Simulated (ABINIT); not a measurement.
**SrTiO3 (Tausonite): a self-consistent loop beyond G0W0, cycle by cycle**

How far does self-consistency move the gap of SrTiO3 (Tausonite)?

Main program and level: ABINIT 10.8.3; PBE and many-body steps on it, plane waves.

**The experiments to reproduce.**

- Gap 3.77 eV: direct gap (M0 critical point); spectroscopic ellipsometry, second-derivative fit; 300 K; bulk crystal (commercial single crystal) (“Optical probe of ferroelectric order in bulk and thin film perovskite titanates”, 2013, arxiv:1309.1245).

**1. Starting point**

It takes space group Pm-3m (No. 221, cubic). Conventional cell: a = 3.905 Å, b = 3.905 Å, c = 3.905 Å, α = 90.00°, β = 90.00°, γ = 90.00°. Nearest to Sr lie 12 O at 2.76 Å. Ti has 6 O at 1.95 Å nearest. Nearest to O lie 2 Ti at 1.95 Å and 4 Sr at 2.76 Å. Farther neighbours and most contacts between anions are not listed.

The cell and positions come from the Crystallography Open Database and are kept as given unless a step says otherwise.

**2. Empty states on the mesh, 4×4×4 mesh, 184 bands**

This step: ABINIT 10.8.3; DFT, PBE, plane waves, norm-conserving pseudopotentials.

The sums over transitions need many empty states on a uniform mesh; this step solves for them.

The input, run.abi:

```
acell 3*1.0 Angstrom
rprim 
  3.905280000000 0.000000000000 0.000000000000
  0.000000000000 3.905280000000 0.000000000000
  0.000000000000 0.000000000000 3.905280000000
ntypat 3
znucl 38 22 8
natom 5
typat 1 2 3 3 3
xred 
  0.500000000000 0.500000000000 0.500000000000
  0.000000000000 0.000000000000 0.000000000000
  0.500000000000 0.000000000000 0.000000000000
  0.000000000000 0.500000000000 0.000000000000
  0.000000000000 0.000000000000 0.500000000000
pp_dirpath "pseudos"
pseudos "Sr.upf, Ti.upf, O.upf"
ecut 38
ngkpt 4 4 4
nshiftk 1
shiftk 0 0 0
kptopt 1
chksymbreak 0
irdden 1
istwfk *1
nband 184
prtvol 0
optdriver 6
gwr_task "HDIAGO"
paral_kgb 0
occopt 1
indata_prefix "in"
outdata_prefix "out"
tmpdata_prefix "tmp"
```

Run with:

```sh
$ OMP_NUM_THREADS=1 mpirun -n 8 abinit run.abi > log
```

The program printed:

```text
.Version 10.8.3 of ABINIT. v10.8.2 released Aug 2026.

 Symmetries : space group Pm -3 m (#221); Bravais cP (primitive cubic)
[... echo of the input left out ...]
== DATASET  1 ==================================================================
-   mpi_nproc: 8, omp_nthreads: 1 (-1 if OMP is not activated)

--- !DatasetInfo
iteration_state: {dtset: 1, }
dimensions: {natom: 5, nkpt: 10, mband: 184, nsppol: 1, nspinor: 1, nspden: 1, mpw: 4632, }
cutoff_energies: {ecut:  38.0, pawecutdg:  -1.0, }
[...]
Indirect band gap semiconductor
 Fundamental gap:     1.908 (eV)
   VBM:     6.925 (eV) at k: [ 5.0000E-01,  5.0000E-01,  5.0000E-01]
   CBM:     8.833 (eV) at k: [ 0.0000E+00,  0.0000E+00,  0.0000E+00]
 Direct gap:         2.263 (eV) at k: [ 0.0000E+00,  0.0000E+00,  0.0000E+00]

== END DATASET(S) ==============================================================
================================================================================

 -outvars: echo values of variables after computation  --------
           etotal      0.0000000000E+00
            nband         184
             nkpt          10
          spgroup         221
 [... the other variables as echoed above ...]

 Calculation completed.
```

Run time: 3.7 min. Hardware: 8 MPI ranks of Intel Xeon Platinum 8375C at 2.90GHz (Ice Lake), shared host; peak memory 9.2 GiB.

Numbers from this step:

* gap: 1.908 eV
* k of the valence top: 0.5, 0.5, 0.5
* k of the conduction bottom: 0, 0, 0
* least direct gap: 2.263 eV
* k points computed: 10
* lowest point of the top converged band, above the valence top: 95.6501 eV

On this mesh the gap is 1.908 eV.

The density comes from a self-consistent run that is not shown.

**3. Screening, 4×4×4 mesh, 176 bands, screening to 163.3 eV**

The RPA dielectric matrix is built and inverted for each q.

This step: RPA screening on PBE, plane waves, norm-conserving pseudopotentials.

Edit run.abi of step 2 so:

```diff
@@ -23,10 +23,11 @@
 chksymbreak 0
-irdden 1
 istwfk *1
-nband 184
-prtvol 0
-optdriver 6
-gwr_task "HDIAGO"
-paral_kgb 0
 occopt 1
+irdwfk 1
+optdriver 3
+nband 176
+ecuteps 6
+inclvkb 2
+awtr 1
+symchi 1
 indata_prefix "in"
```

The program printed:

```text
.Version 10.8.3 of ABINIT. v10.8.2 released Aug 2026.

 Symmetries : space group Pm -3 m (#221); Bravais cP (primitive cubic)
[... echo of the input left out ...]
== DATASET  1 ==================================================================
-   mpi_nproc: 8, omp_nthreads: 1 (-1 if OMP is not activated)

--- !DatasetInfo
iteration_state: {dtset: 1, }
dimensions: {natom: 5, nkpt: 10, mband: 176, nsppol: 1, nspinor: 1, nspden: 1, mpw: 4632, }
cutoff_energies: {ecut:  38.0, pawecutdg:  -1.0, }
electrons: {nelect:   4.00000000E+01, charge:   0.00000000E+00, occopt:   1.00000000E+00, tsmear:   1.00000000E-02, }

 SCREENING: Calculation of the susceptibility and dielectric matrices

 Based on a program developped by R.W. Godby, V. Olevano, G. Onida, and L. Reining.
 Incorporated in ABINIT by V. Olevano, G.-M. Rignanese, and M. Torrent.
.Using double precision arithmetic ; gwpc =  8

[... cell and pseudopotentials left out ...]
--------------------------------------------------------------------------------

 ==== K-mesh for the wavefunctions ====
 Number of points in the irreducible wedge :    10
[... list of points left out ...]
 Together with 48 symmetry operations and time-reversal symmetry
 yields    64 points in the full Brillouin Zone.

 ==== Q-mesh for the screening function ====
 Number of points in the irreducible wedge :    10
[... list of points left out ...]
 Together with 48 symmetry operations and time-reversal symmetry
 yields    64 points in the full Brillouin Zone.

 setmesh: FFT mesh size selected  =    30x   30x   30
          total number of points  =        27000

 vcoul_init : cutoff-mode = AUXILIARY_FUNCTION
 q-points for optical limit:   1
     1)      0.000010    0.000020    0.000030

- screening: taking advantage of time-reversal symmetry
- Maximum band index for partially occupied states nbvw = 20
- Remaining bands to be divided among processors   nbcw = 156
- Number of bands treated by each node ~19

 Number of electrons calculated from density =   40.0000; Expected =   40.0000
 average of density, n =  0.099519
 r_s =    1.3387
 omega_plasma =   30.4305 [eV]

 calculating chi0 at frequencies [eV] :
  1    0.000000E+00    0.000000E+00
  2    0.000000E+00    3.043050E+01

--------------------------------------------------------------------------------
  q-point number  1        q = ( 0.000000, 0.000000, 0.000000) [r.l.u.]
--------------------------------------------------------------------------------
[... chi0 elements left out ...]
 For q-point:  0.000010 0.000020 0.000030
  dielectric constant =   6.4039
  dielectric constant without local fields =   6.7748

  Average fulfillment of the sum rule on Im[epsilon] for q-point    1 :     73.38  [%]
[... wings left out ...]
  q-point number  2        q = ( 0.250000, 0.000000, 0.000000) [r.l.u.]
--------------------------------------------------------------------------------
[... chi0 elements left out ...]
  Average fulfillment of the sum rule on Im[epsilon] for q-point    2 :     81.73  [%]

 [... 8 further q-points ...]
```

Elapsed: 2.6 min, on 8 MPI ranks; peak memory 2.4 GiB; 21 min of CPU time.

This step gave:

```
ε∞ with local fields, on this mesh, along the program's q direction : 6.404
the same without local fields                                       : 6.775
plasma frequency                                                    : 30.43 eV
plane waves in the screening matrix                                 : 257
```

Local fields lower ε∞ by 5 %. On a Γ-centred mesh this coarse the value itself is usually too large, while a short band sum pulls it down.

**4. G0W0**

The self-energy is evaluated for the states that the input lists, and the levels follow from it, in one-shot runs by the linearised quasiparticle equation.

This step: G0W0 on PBE, plane waves, norm-conserving pseudopotentials.

Edit run.abi of step 3 so:

```diff
@@ -26,8 +26,17 @@
 irdwfk 1
-optdriver 3
+optdriver 4
 nband 176
+gwcalctyp 0
+ecutsigx 38
+symsigma 1
+nkptgw 2
+kptgw 
+  0.5000000000 0.5000000000 0.5000000000
+  0.0000000000 0.0000000000 0.0000000000
+bdgw 
+  18 23
+  18 23
 ecuteps 6
-inclvkb 2
-awtr 1
-symchi 1
+irdscr 1
+ppmodel 1
 indata_prefix "in"
```

The program printed:

```text
.Version 10.8.3 of ABINIT. v10.8.2 released Aug 2026.

 Symmetries : space group Pm -3 m (#221); Bravais cP (primitive cubic)
[... echo of the input left out ...]
== DATASET  1 ==================================================================
-   mpi_nproc: 8, omp_nthreads: 1 (-1 if OMP is not activated)

--- !DatasetInfo
iteration_state: {dtset: 1, }
dimensions: {natom: 5, nkpt: 10, mband: 176, nsppol: 1, nspinor: 1, nspden: 1, mpw: 4632, }
cutoff_energies: {ecut:  38.0, pawecutdg:  -1.0, }
electrons: {nelect:   4.00000000E+01, charge:   0.00000000E+00, occopt:   1.00000000E+00, tsmear:   1.00000000E-02, }

 SIGMA: Calculation of the GW corrections

 Based on a program developped by R.W. Godby, V. Olevano, G. Onida, and L. Reining.
 Incorporated in ABINIT by V. Olevano, G.-M. Rignanese, and M. Torrent.
.Using double precision arithmetic ; gwpc =  8

[... cell and pseudopotentials left out ...]
--------------------------------------------------------------------------------

 ==== K-mesh for the wavefunctions ====
 Number of points in the irreducible wedge :    10
[... list of points left out ...]
 Together with 48 symmetry operations and time-reversal symmetry
 yields    64 points in the full Brillouin Zone.

 ==== Q-mesh for screening function ====
 Number of points in the irreducible wedge :    10
[... list of points left out ...]
 Together with 48 symmetry operations and time-reversal symmetry
 yields    64 points in the full Brillouin Zone.

 vcoul_init : cutoff-mode = AUXILIARY_FUNCTION
 q-points for optical limit:   1
     1)      0.000010    0.000020    0.000030
 setmesh: FFT mesh size selected  =    45x   45x   45
          total number of points  =        91125

 Number of electrons calculated from density =   40.0000; Expected =   40.0000
 average of density, n =  0.099519
 r_s =    1.3387
 omega_plasma =   30.4305 [eV]

 === KS Band Gaps ===
  >>>> For spin  1
   Minimum direct gap =   2.2628 [eV], located at k-point      :   0.0000  0.0000  0.0000
   Fundamental gap    =   1.9077 [eV], Top of valence bands at :   0.5000  0.5000  0.5000
                                       Bottom of conduction at :   0.0000  0.0000  0.0000
 SIGMA fundamental parameters:
 PLASMON POLE MODEL  1
 number of plane-waves for SigmaX                 4457
 number of plane-waves for SigmaC and W            257
 number of plane-waves for wavefunctions          4457
 number of bands                                   176
 number of independent spin polarizations            1
 number of spinorial components                      1
 number of k-points in IBZ                          10
 number of q-points in IBZ                          10
 number of symmetry operations                      48
 number of k-points in BZ                           64
 number of q-points in BZ                           64
 number of frequencies for dSigma/dE                 9
 frequency step for dSigma/dE [eV]                0.25
 number of omega for Sigma on real axis              0
 max omega for Sigma on real axis  [eV]           0.00
 zcut for avoiding poles [eV]                     0.10

 EPSILON^-1 parameters (SCR file):
 dimension of the eps^-1 matrix on file            257
 dimension of the eps^-1 matrix used               257
 number of plane-waves for wavefunctions          4457
 number of bands                                   176
 number of q-points in IBZ                          10
 number of frequencies                               2
 number of real frequencies                          1
 number of imag frequencies                          1

 matrix elements of self-energy operator (all in [eV])

 Perturbative Calculation

--- !SelfEnergy_ee
iteration_state: {dtset: 1, }
kpoint     : [   0.500,    0.500,    0.500, ]
spin       : 1
KS_gap     :    4.517
QP_gap     :    6.394
Delta_QP_KS:    1.877
data: !SigmaeeData |
     Band     E0 <VxcDFT>   SigX SigC(E0)      Z dSigC/dE  Sig(E)    E-E0       E
       18   6.925 -20.195 -25.189   4.793   0.769  -0.301 -20.349  -0.155   6.771
       19   6.925 -20.195 -25.189   4.793   0.769  -0.301 -20.349  -0.155   6.771
       20   6.925 -20.195 -25.189   4.793   0.769  -0.301 -20.349  -0.155   6.771
       21  11.442 -21.983 -12.959  -6.680   0.735  -0.361 -20.261   1.723  13.165
       22  11.442 -21.983 -12.959  -6.680   0.735  -0.361 -20.261   1.723  13.165
       23  11.442 -21.983 -12.959  -6.680   0.735  -0.361 -20.261   1.723  13.165

--- !SelfEnergy_ee
iteration_state: {dtset: 1, }
kpoint     : [   0.000,    0.000,    0.000, ]
spin       : 1
KS_gap     :    2.263
QP_gap     :    3.838
Delta_QP_KS:    1.575
data: !SigmaeeData |
     Band     E0 <VxcDFT>   SigX SigC(E0)      Z dSigC/dE  Sig(E)    E-E0       E
[...]
21   8.833 -18.883 -11.450  -5.631   0.782  -0.278 -17.473   1.410  10.242
       22   8.833 -18.883 -11.450  -5.631   0.782  -0.278 -17.473   1.410  10.242
       23   8.833 -18.883 -11.450  -5.631   0.782  -0.278 -17.473   1.410  10.242

== END DATASET(S) ==============================================================
================================================================================

 -outvars: echo values of variables after computation  --------
           etotal      0.0000000000E+00
            nband         176
             nkpt          10
          spgroup         221
 [... the other variables as echoed above ...]

 Calculation completed.
```

The job ended after 20 s (8 MPI ranks; peak memory 2.1 GiB; 2.6 min of CPU time).

This step gave:

```yaml
g0w0_gap_on_the_points_computed: 3.471 eV
starting_gap_on_the_mesh: 1.908 eV
k_of_the_valence_top: 0.5, 0.5, 0.5
k_of_the_conduction_bottom: 0, 0, 0
z_at_the_valence_top: 0.769
z_at_the_conduction_bottom: 0.782
least_direct_g0w0_gap_on_the_computed_points: 3.837 eV
```

The gap on the mesh goes from 1.91 eV to 3.47 eV, a correction of +1.56 eV.

**5. evGW0, cycle 1**

This step: evGW0 on PBE, plane waves, norm-conserving pseudopotentials.

Edit run.abi of step 4 so:

```diff
@@ -28,12 +28,28 @@
 nband 176
-gwcalctyp 0
+gwcalctyp 10
 ecutsigx 38
 symsigma 1
-nkptgw 2
+nkptgw 10
 kptgw 
+  0.0000000000 0.0000000000 0.0000000000
+  0.2500000000 0.0000000000 0.0000000000
+  0.5000000000 0.0000000000 0.0000000000
+  0.2500000000 0.2500000000 0.0000000000
+  0.5000000000 0.2500000000 0.0000000000
+  0.5000000000 0.5000000000 0.0000000000
+  0.2500000000 0.2500000000 0.2500000000
+  0.5000000000 0.2500000000 0.2500000000
+  0.5000000000 0.5000000000 0.2500000000
   0.5000000000 0.5000000000 0.5000000000
-  0.0000000000 0.0000000000 0.0000000000
 bdgw 
-  18 23
-  18 23
+  12 31
+  12 31
+  12 31
+  12 31
+  12 31
+  12 31
+  12 31
+  12 31
+  12 31
+  12 31
 ecuteps 6
```

The program printed:

```text
.Version 10.8.3 of ABINIT. v10.8.2 released Aug 2026.

 Symmetries : space group Pm -3 m (#221); Bravais cP (primitive cubic)
[... echo of the input left out ...]
== DATASET  1 ==================================================================
-   mpi_nproc: 8, omp_nthreads: 1 (-1 if OMP is not activated)

--- !DatasetInfo
iteration_state: {dtset: 1, }
dimensions: {natom: 5, nkpt: 10, mband: 176, nsppol: 1, nspinor: 1, nspden: 1, mpw: 4632, }
cutoff_energies: {ecut:  38.0, pawecutdg:  -1.0, }
electrons: {nelect:   4.00000000E+01, charge:   0.00000000E+00, occopt:   1.00000000E+00, tsmear:   1.00000000E-02, }

 SIGMA: Calculation of the GW corrections

 Based on a program developped by R.W. Godby, V. Olevano, G. Onida, and L. Reining.
 Incorporated in ABINIT by V. Olevano, G.-M. Rignanese, and M. Torrent.
.Using double precision arithmetic ; gwpc =  8

[... cell and pseudopotentials left out ...]
--------------------------------------------------------------------------------

 ==== K-mesh for the wavefunctions ====
 Number of points in the irreducible wedge :    10
[... list of points left out ...]
 Together with 48 symmetry operations and time-reversal symmetry
 yields    64 points in the full Brillouin Zone.

 ==== Q-mesh for screening function ====
 Number of points in the irreducible wedge :    10
[... list of points left out ...]
 Together with 48 symmetry operations and time-reversal symmetry
 yields    64 points in the full Brillouin Zone.

 vcoul_init : cutoff-mode = AUXILIARY_FUNCTION
 q-points for optical limit:   1
     1)      0.000010    0.000020    0.000030
 setmesh: FFT mesh size selected  =    45x   45x   45
          total number of points  =        91125

 Number of electrons calculated from density =   40.0000; Expected =   40.0000
[...]
spin       : 1
KS_gap     :    4.166
QP_gap     :    5.978
Delta_QP_KS:    1.812
data: !SigmaeeData |
     Band     E_DFT   <VxcDFT>   E(N-1)  <Hhartree>   SigX  SigC[E(N-1)]    Z     dSigC/dE  Sig[E(N)]  DeltaE  E(N)_pert E(N)_diago
[...]
--- !SelfEnergy_ee
iteration_state: {dtset: 1, }
kpoint     : [   0.500,    0.500,    0.500, ]
spin       : 1
KS_gap     :    4.517
QP_gap     :    6.394
Delta_QP_KS:    1.877
data: !SigmaeeData |
     Band     E_DFT   <VxcDFT>   E(N-1)  <Hhartree>   SigX  SigC[E(N-1)]    Z     dSigC/dE  Sig[E(N)]  DeltaE  E(N)_pert E(N)_diago
[...]
30    16.662   -12.981    16.662    29.644    -6.411    -4.838     0.842    -0.187   -11.522     1.459    18.121    18.394
       31    17.173    -9.824    17.173    26.997    -4.349    -4.883     0.848    -0.179    -9.321     0.502    17.675    18.394

 New Fermi energy :        3.189662E-01 Ha ,    8.679513E+00 eV

 === QP Band Gaps ===
  >>>> For spin  1
   Minimum direct gap =   4.2790 [eV], located at k-point      :   0.0000  0.0000  0.0000
   Fundamental gap    =   3.9109 [eV], Top of valence bands at :   0.5000  0.5000  0.5000
                                       Bottom of conduction at :   0.0000  0.0000  0.0000

 writing QP data on file : out_QPS

 Convergence of QP corrections
 >>>>> For spin  1 <<<<<
.  kptgw no:  1; Maximum DeltaE = (  -0.577   0.000) for band index: 13
.  kptgw no:  2; Maximum DeltaE = (  -0.576   0.010) for band index: 13
.  kptgw no:  3; Maximum DeltaE = (  -0.576   0.003) for band index: 13
[...]
.  kptgw no:  9; Maximum DeltaE = (  -0.362   0.001) for band index: 17
.  kptgw no: 10; Maximum DeltaE = (  -0.575   0.015) for band index: 16

== END DATASET(S) ==============================================================
================================================================================

 -outvars: echo values of variables after computation  --------
           etotal      0.0000000000E+00
            nband         176
             nkpt          10
          spgroup         221
 [... the other variables as echoed above ...]

 Calculation completed.
```

Run time: 8 min. Hardware: 8 MPI ranks; peak memory 4.3 GiB; 64 min of CPU time.

Numbers from this step:

- quasiparticle gap on the mesh: 3.911 eV
- gap of the density functional on the mesh: 1.908 eV
- k of the valence top: 0.5, 0.5, 0.5
- k of the conduction bottom: 0, 0, 0
- Z at the valence top: 0.769
- Z at the conduction bottom: 0.782
- least direct quasiparticle gap on the computed points: 4.279 eV

Against G0W0 in ABINIT (4×4×4 mesh, 176 bands, screening to 163.3 eV, Godby-Needs plasmon pole), the gap moves by +0.440 eV. This first cycle still uses the starting levels; it takes the full correction, at all points of the mesh, and its linearised value is 3.471 eV.

**6. evGW0, cycle 2**

The corrected levels of the last cycle go back in.

Edit run.abi of step 5 so:

```diff
@@ -57,2 +57,3 @@
 ppmodel 1
+irdqps 1
 indata_prefix "in"
```

The program printed:

```text
.Version 10.8.3 of ABINIT. v10.8.2 released Aug 2026.

 Symmetries : space group Pm -3 m (#221); Bravais cP (primitive cubic)
[... echo of the input left out ...]
== DATASET  1 ==================================================================
-   mpi_nproc: 8, omp_nthreads: 1 (-1 if OMP is not activated)

--- !DatasetInfo
iteration_state: {dtset: 1, }
dimensions: {natom: 5, nkpt: 10, mband: 176, nsppol: 1, nspinor: 1, nspden: 1, mpw: 4632, }
cutoff_energies: {ecut:  38.0, pawecutdg:  -1.0, }
[...]
.  kptgw no:  3; Maximum DeltaE = (   0.050   0.010) for band index: 12
[...]
.  kptgw no:  9; Maximum DeltaE = (   0.030   0.000) for band index: 18
.  kptgw no: 10; Maximum DeltaE = (   0.107   0.006) for band index: 17

== END DATASET(S) ==============================================================
================================================================================

 -outvars: echo values of variables after computation  --------
           etotal      0.0000000000E+00
            nband         176
             nkpt          10
          spgroup         221
 [... the other variables as echoed above ...]

 Calculation completed.
```

It took 8.8 min on 8 MPI ranks; peak memory 4.3 GiB; 69 min of CPU time.

This step gave:

| Quantity | Value |
| --- | --- |
| quasiparticle gap on the mesh | 3.837 eV |
| gap of the density functional on the mesh | 1.908 eV |
| k of the valence top | 0.5, 0.5, 0.5 |
| k of the conduction bottom | 0, 0, 0 |
| least direct quasiparticle gap on the computed points | 4.198 eV |

Against the cycle before, the gap moves by −0.074 eV.

(Part 1 of 2 ends here.)

[Paths, hosts, dates, memory and timing lines, banners, echoed tables and standing remarks are left out of the program output.]

[Logs are printed without paths, hosts, clocks, repeated set-up lines and the standing remarks that a program may print on its own settings, such as how far it seeks lower states.]

[Runs of the session that timed out or met a known fault of the program may be left out.]

[Hosts, paths, dates, database ids (printed as entryN), source tags and the programs' standing remarks are cut or masked in the printed files.]

[G0W0 gaps are taken among the corrected bands and points alone; a level outside them can change the order at an edge.]

[Where the unnamed code stands beside ABINIT at settings called matched, ABINIT's density can come from a denser mesh and the files from another edition; pairs whose starting gaps differed by over 0.03 eV were left out, so agreement reads better than it is.]
